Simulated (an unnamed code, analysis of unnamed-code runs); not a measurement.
**Formation energy and levels of the self-interstitial Li_i (8-fold void) in LiCl (Fm-3m)**

Aim: at which Fermi levels does Li_i (8-fold void) in LiCl (Fm-3m) change its charge? The model is a cell of 54 host atoms with 1 Li put in.

Program: the unnamed code. Level of theory: place-levels on PBE runs: charge-transition levels and formation energies with image-charge correction and potential alignment at the atomic sites; PAW set soft_1. Results are calculated unless marked as measured.

### 1. The starting structure

The cell holds 55 atoms: 28 Li and 27 Cl. Cell: a = 10.923 Å, b = 10.923 Å, c = 10.923 Å, α = 60.0°, β = 60.0°, γ = 60.0°. It derives from LiCl (space group Fm-3m). Nearest the centre at fractional (0.250, 0.917, 0.250): Li55 at 0.00 Å, Li21 at 2.23 Å, Cl2 at 2.23 Å, Cl32 at 2.23 Å, Cl16 at 2.23 Å, Li19 at 2.23 Å, Li3 at 2.23 Å, Cl14 at 2.23 Å.

As a file:

```xyz
55
Lattice="0.0000 7.7238 7.7238 7.7238 0.0000 7.7238 7.7238 7.7238 0.0000" Properties=species:S:1:pos:R:3 pbc="T T T"
Li    0.0000    0.0000    0.0000
Cl    2.5746    2.5746    2.5746
Li    2.5746    2.5746    0.0000
Cl    5.1492    5.1492    2.5746
Li    5.1492    5.1492    0.0000
Cl    7.7238    7.7238    2.5746
Li    2.5746    0.0000    2.5746
Cl    5.1492    2.5746    5.1492
Li    5.1492    2.5746    2.5746
Cl    7.7238    5.1492    5.1492
Li    7.7238    5.1492    2.5746
Cl   10.2984    7.7238    5.1492
Li    5.1492    0.0000    5.1492
Cl    7.7238    2.5746    7.7238
Li    7.7238    2.5746    5.1492
Cl   10.2984    5.1492    7.7238
Li   10.2984    5.1492    5.1492
Cl   12.8730    7.7238    7.7238
Li    0.0000    2.5746    2.5746
Cl    2.5746    5.1492    5.1492
Li    2.5746    5.1492    2.5746
Cl    5.1492    7.7238    5.1492
Li    5.1492    7.7238    2.5746
Cl    7.7238   10.2984    5.1492
Li    2.5746    2.5746    5.1492
Cl    5.1492    5.1492    7.7238
Li    5.1492    5.1492    5.1492
Cl    7.7238    7.7238    7.7238
Li    7.7238    7.7238    5.1492
Cl   10.2984   10.2984    7.7238
Li    5.1492    2.5746    7.7238
Cl    7.7238    5.1492   10.2984
Li    7.7238    5.1492    7.7238
Cl   10.2984    7.7238   10.2984
Li   10.2984    7.7238    7.7238
Cl   12.8730   10.2984   10.2984
Li    0.0000    5.1492    5.1492
Cl    2.5746    7.7238    7.7238
Li    2.5746    7.7238    5.1492
Cl    5.1492   10.2984    7.7238
Li    5.1492   10.2984    5.1492
Cl    7.7238   12.8730    7.7238
Li    2.5746    5.1492    7.7238
Cl    5.1492    7.7238   10.2984
Li    5.1492    7.7238    7.7238
Cl    7.7238   10.2984   10.2984
Li    7.7238   10.2984    7.7238
Cl   10.2984   12.8730   10.2984
Li    5.1492    5.1492   10.2984
Cl    7.7238    7.7238   12.8730
Li    7.7238    7.7238   10.2984
Cl   10.2984   10.2984   12.8730
Li   10.2984   10.2984   10.2984
Cl   12.8730   12.8730   12.8730
Li    9.0111    3.8619    9.0111
```

Screening for the image-charge correction: ε∞ = 3.15, ε0 = 9.35, computed on the host (DFPT, PBEsol, on the LDA cell), and a cell off the functional's own equilibrium shifts the ionic part.

The cell's shortest repeat is 10.9 Å.

### 2. What was run first

Levels follow from differences of total energies between charge states, each relaxed by itself.

Each atom starts 0.05 Å or so off its site in a random direction: a symmetric start keeps its symmetry, and would miss off-centre moves and Jahn–Teller distortions. Forces are taken at the zone centre alone. The cell holds 1 electron fewer than the neutral one, with a uniform background that keeps it neutral on the whole.

The sampling was tested on the host first: at the k-points planned (1x1x1 Gamma-centred) its energy lies 0.025 eV an atom from the dense-mesh value, so the final energies take a denser sampling.

One of the inputs; charge, spin and start change from state to state.

File qp1.relax_smeared/input.yaml:

```yaml
crystal:
  lattice:
    - [0.0, 2.57460719, 2.57460719]
    - [2.57460719, 0.0, 2.57460719]
    - [2.57460719, 2.57460719, 0.0]
  atoms:
    - { symbol: Li, position: [0.0, 0.0, 0.0] }
    - { symbol: Cl, position: [0.5, 0.5, 0.5] }
  supercell: [3, 3, 3]
  defects: [{ interstitial: { symbol: Li, position: [0.25, 0.916667, 0.25] } }]
total_charge: 1
basis:
  ecutwfc: 420
  xc_grid: 2
hamiltonian:
  xc: pbe
  pseudopotentials: { kind: paw, paw: { folder: soft_1 } }
kpoints:
  mp_grid: { grid: [1, 1, 1] }
scf:
  occupations: { method: fermi_dirac, width: 0.01 }
  max_iter: 80
output:
  forces: true
  charged_corrections: { epsilon: 3.15, static_epsilon: 9.35 }
relax:
  f_tol: 0.01
  max_steps: 80
  random_displacement: { amplitude: 0.05, seed: 8423 }
checkpoint:
  write: "../qp1.relax_smeared.run"
  compress: false
  write_wavefunctions: true
  write_every: 100000
```

Run with:

```bash
dft run input.yaml --threads 4 --pin off --max-ram 7536MiB --backend cpu --events-out ev --progress --plain --runs-dir out
```

The relaxed structure is kept and the sampling changed to a 2×2×2 shifted mesh.

The run of this state that the levels use, under PBE:

File qp1.point/input.yaml:

```yaml
crystal:
  checkpoint: "../qp1.relax_smeared.run"
  host: checkpoint
total_charge: 1
basis:
  ecutwfc: 420
  xc_grid: 2
hamiltonian:
  xc: pbe
  pseudopotentials: { kind: paw, paw: { folder: soft_1 } }
kpoints:
  mp_grid: { grid: [2, 2, 2], shift: [0.5, 0.5, 0.5] }
scf:
  occupations: { method: fermi_dirac, width: 0.01 }
  max_iter: 80
output:
  forces: true
  eigenvalues: true
  charged_corrections:
    epsilon: 3.15
    static_epsilon: 9.35
    defect_position: [0.25, 0.916667, 0.25]
  eigenstates: { localisation: true }
  populations: true
  band_densities: [{ bands: [v1, v1] }, { bands: [c1, c1] }]
  write_density: true
  write_potential: true
  volumetric_format: npy
checkpoint:
  read: "../qp1.relax_smeared.run"
  write: "../qp1.point.run"
  compress: false
  write_wavefunctions: false
  write_every: 100000
```

Relaxations under PBE at the zone centre alone; times on 4 threads of Arm Neoverse V1, shared host:

```csv
charge,moment (μB),occupations,outcome,steps,largest displacement against the far atoms (Å),time
0,1,fermi-dirac,converged,5,0.47,44 s
+1,0,fermi-dirac,converged,5,0.46,19 s
```

Single points under PBE at a 2×2×2 shifted mesh; times on 4 threads of Arm Neoverse V1, shared host:

```
charge  moment (μB)  occupations    outcome     time
     0            1  fermi-dirac  converged  2.3 min
    +1            0  fermi-dirac  converged     74 s
```

Distances (Å) from Li55 to the nearest atoms after relaxation with PBE:

```
charge  moment (μB)       1.       2.       3.       4.       5.       6.
     0            1  Cl 2.26  Cl 2.26  Cl 2.26  Cl 2.26  Li 2.69  Li 2.69
    +1            0  Cl 2.24  Cl 2.24  Cl 2.24  Cl 2.24  Li 2.68  Li 2.68
```

### 3. Placing the levels, PBE

A charged cell interacts with its images and the background, and its potential has another zero than the host's. place-levels removes the first by a point-charge model, screened by the static dielectric constant since the ions have relaxed around the charge, and the second by comparing potentials at atoms far from the defect.

The host is a run of the defect-free crystal in the same cutoffs, grids and k-points, so that basis and sampling errors cancel in part in the differences. The host is run in a cell of 2 atoms on a matching mesh. Its band edges are searched through the zone by a band path, so the gap is smaller than, or equal to, that on the mesh. Chemical potentials are energies per atom of Li (bcc), run with the same functional and cutoff.

File levels.point.yaml:

```yaml
host:
  run: host.point.run
states: [q0_M1.point.run, qp1.point.run]
geometry_from:
  q0_M1.point.run: q0_M1.relax_smeared.run
  qp1.point.run: qp1.relax_smeared.run
chemical_potentials:
  Li:
    energy: -204.686116
    dataset: <sha256 of the dataset>
epsilon: 3.15
static_epsilon: 9.35
vertical:
  - { from: qp1.point.run, to: qp1.point_neutral.run }
```

Run with:

```bash
dft place-levels levels.point.yaml -- --threads 4 --pin off --max-ram 7536MiB
```

Numbers of over 12 decimals in the logs are rounded to 6 here.

Output:

```text
[... repeated set-up lines and file paths are left out, and long positions are rounded to six places ...]
(+1/0) 6.271 eV above the valence edge (+6.491 eV without the band-filling correction), in the conduction band
formation energy of charge +1: -3.306 eV with the Fermi level at the valence edge
formation energy of charge 0: +2.965 eV with the Fermi level at the valence edge
vertical +1 to 0: no energy, since no alignment is typed
  the change from vertical[0].from (qp1.point.run) to vertical[0].to (qp1.point_neutral.run): by its potential at epsilon 3.15 it stands at 0.227 0.893 0.226, with an rms radius of about 4.3 Å (2.5 2.5 2.5 Å across the planes of the cell's vectors); [...]
  edges by pbe, gap 6.263 eV; the host is sampled to repeats of 21.85 Å
  the defect's cells are sampled to repeats of 21.85 Å, like sampling
  charge +1: -34981.1339 eV with its correction of +0.297 eV, at epsilon 9.35, aligned at sites: +0.0684 eV, mean over 22 atomic sites at or beyond 5.46 Å from the defect at [0.2500, 0.9167, 0.2500], with +0.000000 for the charge's moments and without [...]
  charge 0: +0.000 eV for its dipole among its images, +0.000 omitted
  states[0] (q0_M1.point.run): levels filled in part (TS 0.005 eV): its energy is of no whole electron's
  of states[1] (qp1.point.run): it parts from the run at its places by a charge that spreads by about 2.5 Å along one vector (1.5 Å or more is wide), by its potential at epsilon 3.15, taken for that of held ions (one typed too small widens it), where the cell [...]
  of states[0] (q0_M1.point.run): a band-filling correction moves a carrier to the host's band edge, which changes its energy by -0.220 eV; its displacements don't fall off away from the defect: farther atoms stand 0.022 Å off the host's places. [...]
  of vertical[0].from (qp1.point.run): its displacements don't fall off away from the defect: farther atoms stand 0.024 Å off the host's places. [...]
  vertical[0].to (qp1.point_neutral.run): levels filled in part (TS 0.005 eV): its energy is of no whole electron's
  of vertical[0].to (qp1.point_neutral.run): its displacements don't fall off away from the defect: farther atoms stand 0.024 Å off the host's places. [...]
```

Run time: 0.18 s. Hardware: 4 threads of Arm Neoverse V1, shared host.

Levels between the charges placed, in eV above the valence top:

```csv
,gap (eV),(+1/0)
PBE,6.26,6.27
```

Corrections by state:

| charge | moment (μB) | image terms and alignment (eV) | band filling (eV) | ε used | over the lowest of its charge, as the program ranks them, band filling apart (eV) |
| --- | --- | --- | --- | --- | --- |
| +1 | 0.0 | 0.297 | - | 9.35 | 0.000 |
| 0 | 1.0 | 0.000 | -0.220 | - | 0.000 |

The charged structures listed were also run neutral, and place-levels reads from each pair, by the potential or the spins, how wide the charge is by which they differ; that can be the carrier of either run.

| charge | rms radius (Å) | spread where it is widest against the cell (Å) | wide from (Å) | reading |
| --- | --- | --- | --- | --- |
| +1 | 4.3 | 2.48 | 1.54 | wide |

The neutral runs of these pairs need not share the spin of the lowest neutral state, and very wide values only mean spread over the cell.

From the program's caveats on the states, each cut to its opening words:

- charge +1: it parts from the run at its places by a charge that spreads by about 2.5 Å along one vector (1.5 Å or more is wide), by its potential at epsilon 3.15, taken [...]
- charge +1: its displacements don't fall off away from the defect: farther atoms stand 0.024 Å off the host's places
- charge 0 (1 μB): a band-filling correction moves a carrier to the host's band edge, which changes its energy by -0.220 eV
- charge 0 (1 μB): its displacements don't fall off away from the defect: farther atoms stand 0.022 Å off the host's places
- charge 0 (1 μB): its moments are held at its close (magnetization.spin_locking), by a field of 0.192 eV a Bohr magneton, and its energy and levels are of the state that this [...]

The host's formation energy from the elements is -1.852 eV per atom; it sets how far the chemical potentials can move.

Formation energies (eV), Cl-rich (Δμ(Cl) = 0.00 eV, Δμ(Li) = -3.70 eV):

```csv
charge,Fermi level at the valence top,at the conduction bottom
+1,0.40,6.66
0,6.67,6.67
```

Formation energies (eV), Li-rich (Δμ(Li) = 0.00 eV, Δμ(Cl) = -3.70 eV):

```
charge  Fermi level at the valence top  at the conduction bottom
    +1                           -3.31                      2.96
     0                            2.96                      2.96
```

### 4. Effect of the sampling

The relaxations' own energies give the levels at their sampling, for comparison.

File levels.relax_mesh.yaml:

```yaml
host:
  run: host.relax.run
states: [q0_M1.relax_smeared.run, qp1.relax_smeared.run]
chemical_potentials:
  Li:
    energy: -204.686116
    dataset: <sha256 of the dataset>
```

Run with:

```bash
dft place-levels levels.relax_mesh.yaml -- --threads 4 --pin off --max-ram 7536MiB
```

Output:

```text
(+1/0) 5.937 eV above the valence edge, 0.312 eV under the conduction edge
formation energy of charge +1: -3.296 eV with the Fermi level at the valence edge
formation energy of charge 0: +2.640 eV with the Fermi level at the valence edge
  edges by pbe, gap 6.249 eV; the host is sampled to repeats of 10.92 Å
[... the lines on each state left out ...]
```

Wall time 0.07 s (4 threads).

Levels between neighbouring charges, in eV above the valence top:

|  | gap (eV) | (+1/0) |
| --- | --- | --- |
| the zone centre alone | 6.25 | 5.94 |
| a 2×2×2 shifted mesh | 6.26 | 6.27 |

Going from the zone centre alone to a 2×2×2 shifted mesh moves formation energies against the elements by up to 0.32 eV; band-filling terms, which differ between samplings, are in these energies.

### 5. A changed set-up

In this try the input is made faulty on purpose, to show what that does.

Another version of the file is tried.

levels.try0.yaml is levels.point.yaml with these lines changed:

```diff
-states: [q0_M1.point.run, qp1.point.run]
+states: [q0_M1.relax_smeared.run, qp1.point.run]
-  q0_M1.point.run: q0_M1.relax_smeared.run
```

Run with:

```bash
dft place-levels levels.try0.yaml -- --threads 4 --pin off --max-ram 7536MiB
```

Output:

```text
Error: states: the states of charge +0 and +1 were not made alike: the mesh or its shifts (kpoints.further_shifts)
```

Run time: 0.14 s. Hardware: 4 threads of Arm Neoverse V1, shared host.

The change: a state from another k-mesh.

No levels were formed: the file was rejected.

### 6. Summary of results

- gap of the host: 6.26 eV (PBE)
- level (plus 1/0): 6.27 eV above the valence top, past the conduction bottom (6.49 eV above the valence top without the band-filling term)
- lowest of the charges placed, just above the valence top (0.02 eV): +1
- lowest of the charges placed, just below the conduction bottom (0.02 eV): +1
- lowest formation energy at mid-gap of the charges run, Cl-rich: 3.53 eV
- lowest formation energy at mid-gap of the charges run, Li-rich: -0.17 eV

What this shows: Of the charges placed (0 and +1), +1 is the lowest from 0.02 eV above the valence top to 0.02 eV below the conduction bottom, a gap of 6.26 eV. Charges above +1 and below 0 were not placed, so these runs say nothing of levels that involve them. States placed: +1 at 0 μB; 0 at 1 μB. Other spin states or structures, where not listed, weren't placed. The program finds carriers beyond a band edge of the host and adds a band-filling term at charge 0 (-0.22 eV); steps to such a charge show no bound level, and a defect level inside a band would be read the same way. Going from the zone centre alone to a 2×2×2 shifted mesh moves formation energies against the elements by up to 0.32 eV; band-filling terms, which differ between samplings, are in these energies. What this leaves open: PBE makes the gap too small and tends to spread out bound carriers; where a gas molecule sets a chemical potential or the host's formation energy, its binding is uncorrected.

[Logs are printed without paths, hosts, clocks, repeated set-up lines and the standing remarks that a program may print on its own settings, such as how far it seeks lower states.]

[Hosts, paths, dates, database ids (printed as entryN), source tags and the programs' standing remarks are cut or masked in the printed files.]

[Where a table of states has a column of steps, it counts the stored structures, which are thinned; the runs took as many ionic steps or more.]

[A defect's name tells the site on which it was built; relaxed atoms can leave that site.]

[For some hosts the program warned that the k-mesh of the response run may be too coarse for force constants and the static dielectric constant; such warnings are not shown here.]
